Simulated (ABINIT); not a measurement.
# SnS2 (Berndtite-2T): bands and cutoff in G0W0 with ABINIT, part 2 of 2

What does each rung of G0W0 on SnS2 (Berndtite-2T) cost, and what does it buy?

ABINIT 10.8.3; LDA and many-body steps on it, plane waves. Known limits of the many-body steps: not at the basis limit; no spin-orbit coupling; coarse k mesh.

So far. Step 3 (Screening, 3×3×2 mesh, 174 bands, screening to 127.6 eV): Local fields lower ε∞ by 13 %. On a Γ-centred mesh this coarse the value itself is usually too large, while a short band sum pulls it down. Step 4 (174 bands, 127.6 eV): The gap on the mesh goes from 1.72 eV to 2.85 eV, a correction of +1.13 eV.

The database entry behind the starting cell differs from later determinations by our own check (c about 0.5 % short), so it need not match the best structure at ambient conditions.

### Step 6. 256 bands, 169 eV

This step: G0W0 on LDA, plane waves, norm-conserving pseudopotentials.

run.abi reads:

```
acell 3*1.0 Angstrom
rprim 
  3.639000000016 -0.000000000004 0.000000000000
  -1.819500000005 3.151466444388 0.000000000000
  0.000000000000 0.000000000000 5.868000000000
ntypat 2
znucl 50 16
natom 3
typat 1 2 2
xred 
  0.000000000000 0.000000000000 0.000000000000
  0.333333333333 0.666666666667 0.250000000000
  0.666666666667 0.333333333333 0.750000000000
pp_dirpath "pseudos"
pseudos "Sn.upf, S.upf"
ecut 38
ngkpt 3 3 2
nshiftk 1
shiftk 0 0 0
kptopt 1
chksymbreak 0
istwfk *1
occopt 1
irdwfk 1
optdriver 4
nband 256
gwcalctyp 0
ecutsigx 38
symsigma 1
nkptgw 2
kptgw 
  0.0000000000 0.0000000000 0.0000000000
  0.0000000000 0.0000000000 0.5000000000
bdgw 
  15 19
  16 19
ecuteps 6.21
irdscr 1
ppmodel 1
indata_prefix "in"
outdata_prefix "out"
tmpdata_prefix "tmp"
```

Command:

```console
$ OMP_NUM_THREADS=1 mpirun -n 8 abinit run.abi > log
```

Output:

```text
.Version 10.8.3 of ABINIT. v10.8.2 released Aug 2026.

 Symmetries : space group P-3 m 1 (#164); Bravais hP (primitive hexag.)
[... echo of the input left out ...]
== DATASET  1 ==================================================================
-   mpi_nproc: 8, omp_nthreads: 1 (-1 if OMP is not activated)

--- !DatasetInfo
iteration_state: {dtset: 1, }
dimensions: {natom: 3, nkpt: 6, mband: 256, nsppol: 1, nspinor: 1, nspden: 1, mpw: 5155, }
cutoff_energies: {ecut:  38.0, pawecutdg:  -1.0, }
electrons: {nelect:   3.40000000E+01, charge:   0.00000000E+00, occopt:   1.00000000E+00, tsmear:   1.00000000E-02, }

 SIGMA: Calculation of the GW corrections

 Based on a program developped by R.W. Godby, V. Olevano, G. Onida, and L. Reining.
 Incorporated in ABINIT by V. Olevano, G.-M. Rignanese, and M. Torrent.
.Using double precision arithmetic ; gwpc =  8

[... cell and pseudopotentials left out ...]
--------------------------------------------------------------------------------

 ==== K-mesh for the wavefunctions ====
 Number of points in the irreducible wedge :     6
[... list of points left out ...]
 Together with 12 symmetry operations and time-reversal symmetry
 yields    18 points in the full Brillouin Zone.

 ==== Q-mesh for screening function ====
 Number of points in the irreducible wedge :     6
[... list of points left out ...]
 Together with 12 symmetry operations and time-reversal symmetry
 yields    18 points in the full Brillouin Zone.

 vcoul_init : cutoff-mode = AUXILIARY_FUNCTION
 q-points for optical limit:   1
     1)      0.000010    0.000020    0.000030
 setmesh: FFT mesh size selected  =    36x   36x   64
          total number of points  =        82944

 Number of electrons calculated from density =   34.0000; Expected =   34.0000
[...]
number of omega for Sigma on real axis              0
 max omega for Sigma on real axis  [eV]           0.00
 zcut for avoiding poles [eV]                     0.10

 EPSILON^-1 parameters (SCR file):
 dimension of the eps^-1 matrix on file            313
 dimension of the eps^-1 matrix used               313
 number of plane-waves for wavefunctions          5155
 number of bands                                   256
 number of q-points in IBZ                           6
 number of frequencies                               2
 number of real frequencies                          1
 number of imag frequencies                          1

 matrix elements of self-energy operator (all in [eV])

 Perturbative Calculation

--- !SelfEnergy_ee
iteration_state: {dtset: 1, }
kpoint     : [   0.000,    0.000,    0.000, ]
spin       : 1
KS_gap     :    1.718
QP_gap     :    2.855
Delta_QP_KS:    1.137
data: !SigmaeeData |
     Band     E0 <VxcDFT>   SigX SigC(E0)      Z dSigC/dE  Sig(E)    E-E0       E
       15   4.298 -13.575 -16.272   1.882   0.768  -0.303 -14.201  -0.626   3.672
       16   4.298 -13.575 -16.272   1.882   0.768  -0.303 -14.201  -0.626   3.672
       17   4.679 -13.408 -16.030   1.759   0.769  -0.300 -14.072  -0.664   4.015
[...]
--- !SelfEnergy_ee
iteration_state: {dtset: 1, }
kpoint     : [   0.000,    0.000,    0.500, ]
spin       : 1
KS_gap     :    3.188
QP_gap     :    4.290
Delta_QP_KS:    1.102
data: !SigmaeeData |
     Band     E0 <VxcDFT>   SigX SigC(E0)      Z dSigC/dE  Sig(E)    E-E0       E
[...]
18   7.629 -14.064  -9.461  -3.997   0.786  -0.273 -13.588   0.476   8.105
       19   8.197 -11.561  -6.500  -4.430   0.805  -0.243 -11.053   0.508   8.706

== END DATASET(S) ==============================================================
================================================================================

 -outvars: echo values of variables after computation  --------
           etotal      0.0000000000E+00
            nband         256
             nkpt           6
          spgroup         164
 [... the other variables as echoed above ...]

 Calculation completed.
```

Elapsed: 9.5 s, on 8 MPI ranks of Arm Neoverse V2, shared host; peak memory 1.6 GiB; 75 s of CPU time.

Numbers from this step:

```
G0W0 gap on the points computed              : 2.855 eV
starting gap on the mesh                     : 1.718 eV
k of the valence top                         : 0, 0, 0
k of the conduction bottom                   : 0, 0, 0
Z at the valence top                         : 0.769
Z at the conduction bottom                   : 0.794
least direct G0W0 gap on the computed points : 2.855 eV
```

Against G0W0 in ABINIT (3×3×2 mesh, 174 bands, screening to 127.6 eV, Godby-Needs plasmon pole), the gap moves by +0.008 eV.

### Step 7. Screening, 3×3×2 mesh, 386 bands, screening to 225.3 eV

This step: RPA screening on LDA, plane waves, norm-conserving pseudopotentials.

Edit run.abi of step 6 so:

```diff
@@ -24,17 +24,8 @@
 irdwfk 1
-optdriver 4
-nband 256
-gwcalctyp 0
-ecutsigx 38
-symsigma 1
-nkptgw 2
-kptgw 
-  0.0000000000 0.0000000000 0.0000000000
-  0.0000000000 0.0000000000 0.5000000000
-bdgw 
-  15 19
-  16 19
-ecuteps 6.21
-irdscr 1
-ppmodel 1
+optdriver 3
+nband 386
+ecuteps 8.28
+inclvkb 2
+awtr 1
+symchi 1
 indata_prefix "in"
```

Output:

```text
.Version 10.8.3 of ABINIT. v10.8.2 released Aug 2026.

 Symmetries : space group P-3 m 1 (#164); Bravais hP (primitive hexag.)
[... echo of the input left out ...]
== DATASET  1 ==================================================================
-   mpi_nproc: 8, omp_nthreads: 1 (-1 if OMP is not activated)

--- !DatasetInfo
iteration_state: {dtset: 1, }
dimensions: {natom: 3, nkpt: 6, mband: 386, nsppol: 1, nspinor: 1, nspden: 1, mpw: 5155, }
cutoff_energies: {ecut:  38.0, pawecutdg:  -1.0, }
[...]
--------------------------------------------------------------------------------
[... chi0 elements left out ...]
 For q-point:  0.000010 0.000020 0.000030
  dielectric constant =  12.7736
  dielectric constant without local fields =  14.7485

  Average fulfillment of the sum rule on Im[epsilon] for q-point    1 :     88.25  [%]
[... wings left out ...]
  q-point number  2        q = ( 0.333333, 0.000000, 0.000000) [r.l.u.]
--------------------------------------------------------------------------------
[... chi0 elements left out ...]
  Average fulfillment of the sum rule on Im[epsilon] for q-point    2 :     90.33  [%]

 [... 4 further q-points ...]
```

Elapsed: 58 s, on 8 MPI ranks; peak memory 2.3 GiB.

This step gave:

```yaml
eps_infinity_with_local_fields_on_this_mesh_along_the_program_s_q_direction: 12.77
the_same_without_local_fields: 14.75
plasma_frequency: 26.39 eV
plane_waves_in_the_screening_matrix: 537
```

### Step 8. 386 bands, 225.3 eV

This step: G0W0 on LDA, plane waves, norm-conserving pseudopotentials.

Edit run.abi of step 7 so:

```diff
@@ -24,8 +24,17 @@
 irdwfk 1
-optdriver 3
+optdriver 4
 nband 386
+gwcalctyp 0
+ecutsigx 38
+symsigma 1
+nkptgw 2
+kptgw 
+  0.0000000000 0.0000000000 0.0000000000
+  0.0000000000 0.0000000000 0.5000000000
+bdgw 
+  15 19
+  16 19
 ecuteps 8.28
-inclvkb 2
-awtr 1
-symchi 1
+irdscr 1
+ppmodel 1
 indata_prefix "in"
```

Output:

```text
.Version 10.8.3 of ABINIT. v10.8.2 released Aug 2026.

 Symmetries : space group P-3 m 1 (#164); Bravais hP (primitive hexag.)
[... echo of the input left out ...]
== DATASET  1 ==================================================================
-   mpi_nproc: 8, omp_nthreads: 1 (-1 if OMP is not activated)

--- !DatasetInfo
iteration_state: {dtset: 1, }
dimensions: {natom: 3, nkpt: 6, mband: 386, nsppol: 1, nspinor: 1, nspden: 1, mpw: 5155, }
cutoff_energies: {ecut:  38.0, pawecutdg:  -1.0, }
[...]
Band     E0 <VxcDFT>   SigX SigC(E0)      Z dSigC/dE  Sig(E)    E-E0       E
[...]
18   7.629 -14.064  -9.461  -4.128   0.785  -0.274 -13.691   0.373   8.002
       19   8.197 -11.561  -6.500  -4.509   0.804  -0.243 -11.117   0.444   8.642

== END DATASET(S) ==============================================================
================================================================================

 -outvars: echo values of variables after computation  --------
           etotal      0.0000000000E+00
            nband         386
             nkpt           6
          spgroup         164
 [... the other variables as echoed above ...]

 Calculation completed.
```

Elapsed: 31 s, on 8 MPI ranks; peak memory 2.7 GiB; 4.1 min of CPU time.

This step gave:

```yaml
g0w0_gap_on_the_points_computed: 2.858 eV
starting_gap_on_the_mesh: 1.718 eV
k_of_the_valence_top: 0, 0, 0
k_of_the_conduction_bottom: 0, 0, 0
least_direct_g0w0_gap_on_the_computed_points: 2.858 eV
```

Against G0W0 in ABINIT (3×3×2 mesh, 256 bands, screening to 169 eV, Godby-Needs plasmon pole), the gap moves by +0.003 eV.

### Step 9. Screening, 3×3×2 mesh, 563 bands, screening to 292.8 eV

This step: RPA screening on LDA, plane waves, norm-conserving pseudopotentials.

Edit run.abi of step 8 so:

```diff
@@ -24,17 +24,8 @@
 irdwfk 1
-optdriver 4
-nband 386
-gwcalctyp 0
-ecutsigx 38
-symsigma 1
-nkptgw 2
-kptgw 
-  0.0000000000 0.0000000000 0.0000000000
-  0.0000000000 0.0000000000 0.5000000000
-bdgw 
-  15 19
-  16 19
-ecuteps 8.28
-irdscr 1
-ppmodel 1
+optdriver 3
+nband 563
+ecuteps 10.76
+inclvkb 2
+awtr 1
+symchi 1
 indata_prefix "in"
```

Output:

```text
.Version 10.8.3 of ABINIT. v10.8.2 released Aug 2026.

 Symmetries : space group P-3 m 1 (#164); Bravais hP (primitive hexag.)
[... echo of the input left out ...]
== DATASET  1 ==================================================================
-   mpi_nproc: 8, omp_nthreads: 1 (-1 if OMP is not activated)

--- !DatasetInfo
iteration_state: {dtset: 1, }
dimensions: {natom: 3, nkpt: 6, mband: 563, nsppol: 1, nspinor: 1, nspden: 1, mpw: 5155, }
cutoff_energies: {ecut:  38.0, pawecutdg:  -1.0, }
[...]
--------------------------------------------------------------------------------
[... chi0 elements left out ...]
 For q-point:  0.000010 0.000020 0.000030
  dielectric constant =  12.7696
  dielectric constant without local fields =  14.7489

  Average fulfillment of the sum rule on Im[epsilon] for q-point    1 :     93.15  [%]
[... wings left out ...]
  q-point number  2        q = ( 0.333333, 0.000000, 0.000000) [r.l.u.]
--------------------------------------------------------------------------------
[... chi0 elements left out ...]
  Average fulfillment of the sum rule on Im[epsilon] for q-point    2 :     94.58  [%]

 [... 4 further q-points ...]
```

The job ended after 2.2 min (8 MPI ranks; peak memory 3.1 GiB).

Numbers from this step:

| Quantity | Value |
| --- | --- |
| ε∞ with local fields, on this mesh, along the program's q direction | 12.77 |
| the same without local fields | 14.75 |
| plasma frequency | 26.39 eV |
| plane waves in the screening matrix | 761 |

### Step 10. 563 bands, 292.8 eV

This step: G0W0 on LDA, plane waves, norm-conserving pseudopotentials.

Edit run.abi of step 9 so:

```diff
@@ -24,8 +24,17 @@
 irdwfk 1
-optdriver 3
+optdriver 4
 nband 563
+gwcalctyp 0
+ecutsigx 38
+symsigma 1
+nkptgw 2
+kptgw 
+  0.0000000000 0.0000000000 0.0000000000
+  0.0000000000 0.0000000000 0.5000000000
+bdgw 
+  15 19
+  16 19
 ecuteps 10.76
-inclvkb 2
-awtr 1
-symchi 1
+irdscr 1
+ppmodel 1
 indata_prefix "in"
```

Output:

```text
.Version 10.8.3 of ABINIT. v10.8.2 released Aug 2026.

 Symmetries : space group P-3 m 1 (#164); Bravais hP (primitive hexag.)
[... echo of the input left out ...]
== DATASET  1 ==================================================================
-   mpi_nproc: 8, omp_nthreads: 1 (-1 if OMP is not activated)

--- !DatasetInfo
iteration_state: {dtset: 1, }
dimensions: {natom: 3, nkpt: 6, mband: 563, nsppol: 1, nspinor: 1, nspden: 1, mpw: 5155, }
cutoff_energies: {ecut:  38.0, pawecutdg:  -1.0, }
[...]
Band     E0 <VxcDFT>   SigX SigC(E0)      Z dSigC/dE  Sig(E)    E-E0       E
[...]
18   7.629 -14.064  -9.461  -4.200   0.784  -0.275 -13.748   0.316   7.946
       19   8.197 -11.561  -6.500  -4.553   0.804  -0.244 -11.152   0.409   8.606

== END DATASET(S) ==============================================================
================================================================================

 -outvars: echo values of variables after computation  --------
           etotal      0.0000000000E+00
            nband         563
             nkpt           6
          spgroup         164
 [... the other variables as echoed above ...]

 Calculation completed.
```

The job ended after 86 s (8 MPI ranks; peak memory 4.2 GiB; 11 min of CPU time).

Numbers from this step:

| Item | Value |
| --- | --- |
| G0W0 gap on the points computed | 2.857 eV |
| starting gap on the mesh | 1.718 eV |
| k of the valence top | 0, 0, 0 |
| k of the conduction bottom | 0, 0, 0 |
| least direct G0W0 gap on the computed points | 2.857 eV |

Against G0W0 in ABINIT (3×3×2 mesh, 386 bands, screening to 225.3 eV, Godby-Needs plasmon pole), the gap moves by −0.001 eV.

### Step 11. Screening, 3×3×2 mesh, 811 bands, screening to 375.5 eV

This step: RPA screening on LDA, plane waves, norm-conserving pseudopotentials.

Edit run.abi of step 10 so:

```diff
@@ -24,17 +24,8 @@
 irdwfk 1
-optdriver 4
-nband 563
-gwcalctyp 0
-ecutsigx 38
-symsigma 1
-nkptgw 2
-kptgw 
-  0.0000000000 0.0000000000 0.0000000000
-  0.0000000000 0.0000000000 0.5000000000
-bdgw 
-  15 19
-  16 19
-ecuteps 10.76
-irdscr 1
-ppmodel 1
+optdriver 3
+nband 811
+ecuteps 13.8
+inclvkb 2
+awtr 1
+symchi 1
 indata_prefix "in"
```

Output:

```text
.Version 10.8.3 of ABINIT. v10.8.2 released Aug 2026.

 Symmetries : space group P-3 m 1 (#164); Bravais hP (primitive hexag.)
[... echo of the input left out ...]
== DATASET  1 ==================================================================
-   mpi_nproc: 8, omp_nthreads: 1 (-1 if OMP is not activated)

--- !DatasetInfo
iteration_state: {dtset: 1, }
dimensions: {natom: 3, nkpt: 6, mband: 811, nsppol: 1, nspinor: 1, nspden: 1, mpw: 5155, }
cutoff_energies: {ecut:  38.0, pawecutdg:  -1.0, }
[...]
--------------------------------------------------------------------------------
[... chi0 elements left out ...]
 For q-point:  0.000010 0.000020 0.000030
  dielectric constant =  12.7658
  dielectric constant without local fields =  14.7490

  Average fulfillment of the sum rule on Im[epsilon] for q-point    1 :     96.51  [%]
[... wings left out ...]
  q-point number  2        q = ( 0.333333, 0.000000, 0.000000) [r.l.u.]
--------------------------------------------------------------------------------
[... chi0 elements left out ...]
  Average fulfillment of the sum rule on Im[epsilon] for q-point    2 :     97.46  [%]

 [... 4 further q-points ...]
```

It took 5.8 min on 8 MPI ranks; peak memory 4.8 GiB.

This step gave:

| Property | Result |
| --- | --- |
| ε∞ with local fields, on this mesh, along the program's q direction | 12.77 |
| the same without local fields | 14.75 |
| plasma frequency | 26.39 eV |
| plane waves in the screening matrix | 1099 |

### Step 12. 811 bands, 375.5 eV

This step: G0W0 on LDA, plane waves, norm-conserving pseudopotentials.

Edit run.abi of step 11 so:

```diff
@@ -24,8 +24,17 @@
 irdwfk 1
-optdriver 3
+optdriver 4
 nband 811
+gwcalctyp 0
+ecutsigx 38
+symsigma 1
+nkptgw 2
+kptgw 
+  0.0000000000 0.0000000000 0.0000000000
+  0.0000000000 0.0000000000 0.5000000000
+bdgw 
+  15 19
+  16 19
 ecuteps 13.8
-inclvkb 2
-awtr 1
-symchi 1
+irdscr 1
+ppmodel 1
 indata_prefix "in"
```

Output:

```text
.Version 10.8.3 of ABINIT. v10.8.2 released Aug 2026.

 Symmetries : space group P-3 m 1 (#164); Bravais hP (primitive hexag.)
[... echo of the input left out ...]
== DATASET  1 ==================================================================
-   mpi_nproc: 8, omp_nthreads: 1 (-1 if OMP is not activated)

--- !DatasetInfo
iteration_state: {dtset: 1, }
dimensions: {natom: 3, nkpt: 6, mband: 811, nsppol: 1, nspinor: 1, nspden: 1, mpw: 5155, }
cutoff_energies: {ecut:  38.0, pawecutdg:  -1.0, }
[...]
Band     E0 <VxcDFT>   SigX SigC(E0)      Z dSigC/dE  Sig(E)    E-E0       E
[...]
18   7.629 -14.064  -9.461  -4.244   0.784  -0.275 -13.782   0.282   7.911
       19   8.197 -11.561  -6.500  -4.580   0.804  -0.244 -11.174   0.387   8.584

== END DATASET(S) ==============================================================
================================================================================

 -outvars: echo values of variables after computation  --------
           etotal      0.0000000000E+00
            nband         811
             nkpt           6
          spgroup         164
 [... the other variables as echoed above ...]

 Calculation completed.
```

It took 4.2 min on 8 MPI ranks; peak memory 7.5 GiB; 33 min of CPU time.

This step gave:

```yaml
g0w0_gap_on_the_points_computed: 2.86 eV
starting_gap_on_the_mesh: 1.718 eV
k_of_the_valence_top: 0, 0, 0
k_of_the_conduction_bottom: 0, 0, 0
least_direct_g0w0_gap_on_the_computed_points: 2.86 eV
```

Against G0W0 in ABINIT (3×3×2 mesh, 563 bands, screening to 292.8 eV, Godby-Needs plasmon pole), the gap moves by +0.003 eV.

### Step 13. Side by side

Times are wall times on 8 MPI ranks of Arm Neoverse V2, shared host, good to a factor of about two. A run's time includes the screening step that it read.

| run | mesh | bands | screening cutoff (eV) | DFT gap (eV) | gap on the mesh (eV) | direct (eV) | ε∞ used | time |
| --- | --- | --- | --- | --- | --- | --- | --- | --- |
| 174 bands, 127.6 eV | 3×3×2 | 174 | 127.6 | 1.718 | 2.847 | 2.847 | 12.78 | 21 s |
| 256 bands, 169 eV | 3×3×2 | 256 | 169 | 1.718 | 2.855 | 2.855 | 12.78 | 34 s |
| 386 bands, 225.3 eV | 3×3×2 | 386 | 225.3 | 1.718 | 2.858 | 2.858 | 12.77 | 89 s |
| 563 bands, 292.8 eV | 3×3×2 | 563 | 292.8 | 1.718 | 2.857 | 2.857 | 12.77 | 3.7 min |
| 811 bands, 375.5 eV | 3×3×2 | 811 | 375.5 | 1.718 | 2.860 | 2.860 | 12.77 | 9.9 min |

### Step 14. What came out

```yaml
174_bands_127p6_ev: 2.847 eV
256_bands_169_ev: 2.855 eV
386_bands_225p3_ev: 2.858 eV
563_bands_292p8_ev: 2.857 eV
811_bands_375p5_ev: 2.860 eV
known_limits: not at the basis limit; no spin-orbit coupling; coarse k mesh
```

In words: From the first rung to the last the gap moves by +0.01 eV for 29 times the time. In the G0W0 runs levels were corrected at 2 k points alone, so a gap called «on the mesh» is the least over those, and an edge elsewhere would be missed. A denser mesh or path gives a starting gap of 1.23 eV: the GW mesh misses a band edge, so its gaps are not the fundamental one. The 3×3×2 mesh is coarse for this cell, which bears on the long-range parts of exchange and screening. The many-body steps are scalar-relativistic: spin-orbit coupling is not in them.

[Paths, hosts, dates, memory and timing lines, banners, echoed tables and standing remarks are left out of the program output.]

[Logs are printed without paths, hosts, clocks, repeated set-up lines and the standing remarks that a program may print on its own settings, such as how far it seeks lower states.]

[Runs of the session that timed out or met a known fault of the program may be left out.]

[Hosts, paths, dates, database ids (printed as entryN), source tags and the programs' standing remarks are cut or masked in the printed files.]

[G0W0 gaps are taken among the corrected bands and points alone; a level outside them can change the order at an edge.]

[Where the unnamed code stands beside ABINIT at settings called matched, ABINIT's density can come from a denser mesh and the files from another edition; pairs whose starting gaps differed by over 0.03 eV were left out, so agreement reads better than it is.]
